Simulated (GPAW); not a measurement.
# Quasiparticle gap of HgS (Cinnabar) in GPAW, part 2 of 2

Aim: the G0W0 gap of HgS (Cinnabar) on PBE, step by step.

GPAW 26.7.0; PBE and many-body steps on it, plane waves. Known limits of the many-body steps: not at the basis limit; no spin-orbit coupling; coarse k mesh.

So far. Step 3 (Bands along the symmetry lines): The gap is 1.436 eV, as in the run before at this level. Step 4 (Empty states on the mesh, 3×3×2 mesh, 123 bands): On this mesh the gap is 1.470 eV. The earlier step found 1.436 eV, so this mesh misses an edge.

## Step 5: Screening and self-energy, 3×3×2 mesh, 113 bands, screening to 50 eV

G0W0 replaces the xc potential by the self-energy, built once from these orbitals. Only a window of levels is corrected, while the sums run over the empty bands that the input names.

This step: G0W0 on PBE, plane waves, PAW.

Contents of run.py:

```python
import json
import numpy as np
from gpaw.mpi import world
from gpaw.response.g0w0 import G0W0

gw = G0W0('full.gpw',
    filename='gw',
    kpts=[0],
    bands=(34, 38),
    ecut=50,
    nbands=113,
    integrate_gamma='WS',
    ppa=True)
gw.calculate()
res = {mode: {k: v for k, v in r.items() if k != 'sigma_eskwn'}
       for mode, r in gw.all_results.items()}

if world.rank == 0:
    with open('result.json', 'w') as f:
        json.dump(res, f, default=lambda x: x.tolist())
```

Run with:

```console
$ mpirun -n 4 gpaw python run.py
```

Numbers of over 12 decimals in the logs are rounded to 6 here.

Log:

```text
Using integrator: PointIntegrator
FrequencyGridDescriptor(from 0.000+0.000j to 0.000+27.211j eV, 2 points)
Nonperiodic BCs:  [False False False]
Using integrator: PointIntegrator
FrequencyGridDescriptor(from 0.000+0.000j to 0.000+27.211j eV, 2 points)
Nonperiodic BCs:  [False False False]
  ___  _ _ _
 |   || | | |
 | | || | | |
 |__ ||_____|
 |___|

BZ k-points: Symmetries present (total): 2

  [... matrices ...]
18 k-points: 3 x 3 x 2 Monkhorst-Pack grid + [0.000000,0.000000,1/4]
8 k-points in the irreducible part of the Brillouin zone
       k-points in crystal coordinates                weights
   0:     0.00000000    0.00000000    0.00000000          1/18
   1:     0.00000000    0.00000000    0.50000000          1/18
   2:     0.33333333   -0.33333333    0.00000000          2/18
   3:     0.33333333   -0.33333333    0.50000000          2/18
   4:     0.33333333    0.00000000    0.00000000          4/18
   5:     0.33333333    0.00000000    0.50000000          4/18
   6:     0.33333333    0.33333333    0.00000000          2/18
   7:     0.33333333    0.33333333    0.50000000          2/18

Distributing spins, k-points and bands (1 x 1 x 4) over 4 processes
Number of blocks: 1

Quasi particle states:
k-points (IBZ indices): [0]
Band range: (34, 38)
  [... matrices ...]
Computational parameters:
Plane wave cut-off: 50 eV
Number of bands: 113
Coulomb cutoff: None
Broadening: 0.1 eV

fxc modes: GW
Kernel: RPA
Using Godby-Needs plasmon-pole approximation:
  Fitting energy: i*E0, E0 = 1.000 Hartree
Summing all q:

Calculating screened Coulomb potential
No Coulomb truncation
FrequencyGridDescriptor(from 0.000+0.000j to 0.000+27.211j eV, 2 points)
Removing empty qpoint cache files...

Calculating chi0 body with:
    Ground state adapter containing:
    Number of spins: 1
    Number of kpoints: 18
    Number of irreducible kpoints: 8
    Number of completely occupied states: 36
    Number of partially occupied states: 36
    Occupied states memory: 11.6279296875 M / cpu

    Linear response parametrization:
    q_c: [0.0, 0.0, 0.0]
    Number of frequency points: 2
    Planewave cutoff: 50.0
    Number of bands: 113
    Number of planewaves: 113
    Broadening (eta): 1e-06
    comm.size: 4
    kncomm.size: 4
    blockcomm.size: 1

    Memory estimate of potentially large arrays:
        chi0_wGG: 0.389679 M / cpu
Integrating chi0 body.

Symmetries of q_c:
    Direct symmetries (Uq -> q): 2
    Indirect symmetries (TUq -> q): 2
In total 4 allowed symmetries.

  [... matrices ...]
8 groups of equivalent kpoints. 55.555556% reduction.

Integral kind: response function
Integrating chi0 head and wings.

Symmetries of q_c:
    Direct symmetries (Uq -> q): 2
    Indirect symmetries (TUq -> q): 2
In total 4 allowed symmetries.

  [... matrices ...]
8 groups of equivalent kpoints. 55.555556% reduction.

Integral kind: response function wings

Calculating chi0 body with:
    Ground state adapter containing:
    Number of spins: 1
    Number of kpoints: 18
    Number of irreducible kpoints: 8
    Number of completely occupied states: 36
    Number of partially occupied states: 36
    Occupied states memory: 11.6279296875 M / cpu

[... the further q-points ...]

Results:
f:      Occupation numbers
eps:     KS-eigenvalues [eV]
vxc:     KS vxc [eV]
exx:     Exact exchange [eV]
sigma:   Self-energies [eV]
dsigma:  Self-energy derivatives
Z:       Renormalization factors
qp:      QP-energies [eV]

k-point 0 (0): (0.000, 0.000, 0.000)                GW
band       f     eps     vxc     exx   sigma  dsigma       Z      qp
                                                                   GW
  34   1.000   4.734 -17.884 -20.786   2.887  -0.274   0.785   4.723
  35   1.000   4.734 -17.884 -20.786   2.887  -0.274   0.785   4.723
  36   0.000   6.205 -18.389 -15.208  -2.154  -0.244   0.804   7.030
  37   0.000   8.138 -13.668  -9.554  -3.251  -0.231   0.812   8.838
```

It took 27 s on 4 MPI ranks of Intel Xeon Platinum 8488C (Sapphire Rapids), shared host; peak memory 1.3 GiB; 1.8 min of CPU time.

Numbers from this step:

- G0W0 gap on the points computed: 2.307 eV
- least direct G0W0 gap on the computed points: 2.307 eV
- Z at the valence top: 0.7847
- Z at the conduction bottom: 0.8037
- starting gap on the mesh: 1.470 eV
- k of the valence top: 0, 0, 0
- k of the conduction bottom: 0, 0, 0

The gap on the mesh goes from 1.47 eV to 2.31 eV, a correction of +0.84 eV. The start differs from the 1.44 eV found before because the two sample other k points.

Limits: finite bands, cutoff and mesh; no spin-orbit coupling; coarse k mesh. v1 is the top filled band, c1 the lowest empty one. The levels before and after the correction (eV, zero at the valence-band top of each column):

|  | conduction bottom | valence top |
| --- | --- | --- |
| Kohn-Sham | 1.47 | 0.00 |
| G0W0 | 2.31 | 0.00 |

|  | level | energy (eV) |
| --- | --- | --- |
| Kohn-Sham | Γ v2-v1 | 0.000 |
| Kohn-Sham | Γ c1 | 1.470 |
| Kohn-Sham | Γ c2 | 3.403 |
| G0W0 | Γ v2-v1 | 0.000 |
| G0W0 | Γ c1 | 2.307 |
| G0W0 | Γ c2 | 4.115 |

## Step 6: Where the time went

Times are wall times on 4 MPI ranks of Intel Xeon Platinum 8488C (Sapphire Rapids), shared host, good to a factor of about two.

```
                          step  time  share  memory (GiB)
                  ground state  33 s   26 %           0.9
bands along the symmetry lines  46 s   36 %           1.1
      empty states on the mesh  23 s   18 %          0.96
     screening and self-energy  27 s   21 %           1.3
```

## Step 7: What came out

| Quantity | Value |
| --- | --- |
| PBE gap | 1.44 eV, indirect (only 34 meV under the direct gap) |
| G0W0 gap on the mesh | 2.31 eV |
| G0W0 gap over the zone (rigid shift) | 2.27 eV |
| GW settings | 3×3×2 mesh, 113 bands, screening to 50 eV, Godby-Needs plasmon pole |
| known limits | not at the basis limit; no spin-orbit coupling; coarse k mesh |

**Reading.** G0W0 moves the gap on the mesh from 1.47 eV to 2.31 eV (+0.84 eV), with Z of 0.78 and 0.80 at the edges. The mesh misses the band edges by 0.03 eV in all; a rigid shift gives 2.27 eV for the zone. Only 1 of the mesh's irreducible points was corrected, so a valley elsewhere could overtake. Bands and cutoff are finite, so the gap is not at the basis limit. The miss can reach some tenths of an eV and take either sign; the mesh is an error of its own. These stock PAW sets were not made for GW. In the G0W0 run levels were corrected at 1 k point alone, so a gap called «on the mesh» is the least over those, and an edge elsewhere would be missed. The 3×3×2 mesh is coarse for this cell, which bears on the long-range parts of exchange and screening. The many-body steps are scalar-relativistic: spin-orbit coupling is not in them.

[Paths, hosts, dates, memory and timing lines, banners, echoed tables and standing remarks are left out of the program output.]

[Logs are printed without paths, hosts, clocks, repeated set-up lines and the standing remarks that a program may print on its own settings, such as how far it seeks lower states.]

[Runs of the session that timed out or met a known fault of the program may be left out.]

[Hosts, paths, dates, database ids (printed as entryN), source tags and the programs' standing remarks are cut or masked in the printed files.]
